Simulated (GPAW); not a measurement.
# CaS (Oldhamite): G0W0 on several meshes in GPAW

Aim: the GW shift of CaS (Oldhamite) against the k mesh.

Program: GPAW 26.7.0. Level of theory: LDA and many-body steps on it, plane waves. Results are calculated unless marked as measured.

This is a report of a sequence of runs, with most program output left out.

The database entry behind the starting cell differs from later determinations by our own check (0.1 to 0.3 % short, probably kX units), so it need not match the best structure at ambient conditions.

## 1. Set-up

It takes space group Fm-3m (No. 225, cubic). Conventional cell: a = 5.686 Å, b = 5.686 Å, c = 5.686 Å, α = 90.00°, β = 90.00°, γ = 90.00°. Ca has 6 S at 2.84 Å nearest. S has 6 Ca at 2.84 Å nearest. Farther neighbours and most contacts between anions are not listed.

Coordinates:

```cif
data_structure
_symmetry_space_group_name_H-M 'P 1'
_symmetry_Int_Tables_number 1
_cell_length_a 4.0206
_cell_length_b 4.0206
_cell_length_c 4.0206
_cell_angle_alpha 60.000
_cell_angle_beta 60.000
_cell_angle_gamma 60.000
_cell_volume 45.96
loop_
_atom_site_label
_atom_site_type_symbol
_atom_site_fract_x
_atom_site_fract_y
_atom_site_fract_z
_atom_site_occupancy
Ca1 Ca 0.00000 0.00000 0.00000 1
S2 S 0.50000 0.50000 0.50000 1
```

The cell and positions come from the Crystallography Open Database and are kept as given unless a step says otherwise.

## 2. Empty states on the mesh, 4×4×4 mesh, 422 bands

This step: GPAW 26.7.0; DFT, LDA, plane waves, PAW.

The sums over transitions need many empty states on a uniform mesh; this step solves for them.

run.py reads:

```python
import json
import numpy as np
from gpaw.mpi import world
from gpaw import GPAW

calc = GPAW('gs.gpw').fixed_density(kpts={'size': (4, 4, 4), 'gamma': True},
    parallel={'domain': 1, 'band': 1},
    txt='nscf.txt')
calc.diagonalize_full_hamiltonian(nbands=422)
calc.write('full.gpw', mode='all')
res = {}
kpts = calc.get_ibz_k_points()
res['kpts'] = kpts
res['eigenvalues'] = [calc.get_eigenvalues(kpt=k) for k in range(len(kpts))]
res['n_electrons'] = calc.get_number_of_electrons()

if world.rank == 0:
    with open('result.json', 'w') as f:
        json.dump(res, f, default=lambda x: x.tolist())
```

Run with:

```console
> mpirun -n 4 gpaw python run.py
```

Wall time 5.2 s (4 MPI ranks of Arm Neoverse V2, shared host); peak memory 0.94 GiB.

This step gave:

- gap: 2.164 eV
- k of the valence top: 0, 0, 0
- k of the conduction bottom: 0.5, 0.5, 0
- least direct gap: 2.991 eV
- k points computed: 8
- lowest point of the top converged band, above the valence top: 239.9702 eV

On this mesh the gap is 2.164 eV.

## 3. 4×4×4

G0W0 replaces the xc potential by the self-energy, built once from these orbitals. Only a window of levels is corrected, while the sums run over the empty bands that the input names.

This step: G0W0 on LDA, plane waves, PAW.

run.py reads:

```python
import json
import numpy as np
from gpaw.mpi import world
from gpaw.response.g0w0 import G0W0

gw = G0W0('full.gpw',
    filename='gw',
    kpts=[0, 5],
    bands=(6, 10),
    ecut=75,
    nbands=67,
    integrate_gamma='WS',
    ppa=True)
gw.calculate()
res = {mode: {k: v for k, v in r.items() if k != 'sigma_eskwn'}
       for mode, r in gw.all_results.items()}

if world.rank == 0:
    with open('result.json', 'w') as f:
        json.dump(res, f, default=lambda x: x.tolist())
```

Run with:

```console
> mpirun -n 4 gpaw python run.py
```

Run time: 7.8 s. Hardware: 4 MPI ranks; peak memory 0.96 GiB; 31 s of CPU time.

This step gave:

```yaml
g0w0_gap_on_the_points_computed: 3.967 eV
least_direct_g0w0_gap_on_the_computed_points: 4.915 eV
z_at_the_valence_top: 0.7890
z_at_the_conduction_bottom: 0.8223
starting_gap_on_the_mesh: 2.164 eV
k_of_the_valence_top: 0, 0, 0
k_of_the_conduction_bottom: 0.5, 0.5, 0
```

The gap on the mesh goes from 2.16 eV to 3.97 eV, a correction of +1.80 eV.

## 4. Empty states on the mesh, 6×6×6 mesh, 77 bands

This step: DFT, LDA, plane waves, PAW.

run.py reads:

```python
import json
import numpy as np
from gpaw.mpi import world
from gpaw import GPAW

calc = GPAW('gs.gpw').fixed_density(kpts={'size': (6, 6, 6), 'gamma': True},
    parallel={'domain': 1, 'band': 1},
    txt='nscf.txt')
calc.diagonalize_full_hamiltonian(nbands=77)
calc.write('full.gpw', mode='all')
res = {}
kpts = calc.get_ibz_k_points()
res['kpts'] = kpts
res['eigenvalues'] = [calc.get_eigenvalues(kpt=k) for k in range(len(kpts))]
res['n_electrons'] = calc.get_number_of_electrons()

if world.rank == 0:
    with open('result.json', 'w') as f:
        json.dump(res, f, default=lambda x: x.tolist())
```

Run with:

```console
> mpirun -n 4 gpaw python run.py
```

It took 6.6 s on 4 MPI ranks; peak memory 0.94 GiB; 26 s of CPU time.

Numbers from this step:

```
gap                                                           : 2.164 eV
k of the valence top                                          : 0, 0, 0
k of the conduction bottom                                    : 0.5, 0.5, 0
least direct gap                                              : 2.991 eV
k points computed                                             : 16
lowest point of the top converged band, above the valence top : 66.1980 eV
```

On this mesh the gap is 2.164 eV.

## 5. 6×6×6

This step: G0W0 on LDA, plane waves, PAW.

run.py reads:

```python
import json
import numpy as np
from gpaw.mpi import world
from gpaw.response.g0w0 import G0W0

gw = G0W0('full.gpw',
    filename='gw',
    kpts=[0, 12],
    bands=(6, 10),
    ecut=75,
    nbands=67,
    integrate_gamma='WS',
    ppa=True)
gw.calculate()
res = {mode: {k: v for k, v in r.items() if k != 'sigma_eskwn'}
       for mode, r in gw.all_results.items()}

if world.rank == 0:
    with open('result.json', 'w') as f:
        json.dump(res, f, default=lambda x: x.tolist())
```

Run with:

```console
> mpirun -n 4 gpaw python run.py
```

It took 25 s on 4 MPI ranks; peak memory 1.2 GiB.

Numbers from this step:

```
G0W0 gap on the points computed              : 3.964 eV
least direct G0W0 gap on the computed points : 4.914 eV
Z at the valence top                         : 0.7886
Z at the conduction bottom                   : 0.8231
starting gap on the mesh                     : 2.164 eV
k of the valence top                         : 0, 0, 0
k of the conduction bottom                   : 0.5, 0.5, 0
```

Against G0W0 in GPAW (4×4×4 mesh, 67 bands, screening to 75 eV, Godby-Needs plasmon pole), the gap moves by −0.004 eV.

## 6. The runs together

Times are wall times on 4 MPI ranks of Arm Neoverse V2, shared host, good to a factor of about two.

```
  run   mesh  bands  screening cutoff (eV)  DFT gap (eV)  gap on the mesh (eV)  direct (eV)   time
4×4×4  4×4×4     67                     75         2.164                 3.967        4.915  7.8 s
6×6×6  6×6×6     67                     75         2.164                 3.964        4.914   25 s
```

## 7. Summary of results

| Item | Value |
| --- | --- |
| 4×4×4 | 3.967 eV |
| 6×6×6 | 3.964 eV |
| known limits | not at the basis limit; coarse k mesh |

**Reading.** 6×6×6: −0.004 eV against 4×4×4. Bands and cutoff are finite, so the gap is not at the basis limit. The miss can reach some tenths of an eV and take either sign; the mesh is an error of its own. These stock PAW sets were not made for GW. In the G0W0 runs levels were corrected at 2 k points alone, so a gap called «on the mesh» is the least over those, and an edge elsewhere would be missed. The 4×4×4 mesh is coarse for this cell, which bears on the long-range parts of exchange and screening.

[Paths, hosts, dates, memory and timing lines, banners, echoed tables and standing remarks are left out of the program output.]

[Logs are printed without paths, hosts, clocks, repeated set-up lines and the standing remarks that a program may print on its own settings, such as how far it seeks lower states.]

[Runs of the session that timed out or met a known fault of the program may be left out.]

[Hosts, paths, dates, database ids (printed as entryN), source tags and the programs' standing remarks are cut or masked in the printed files.]
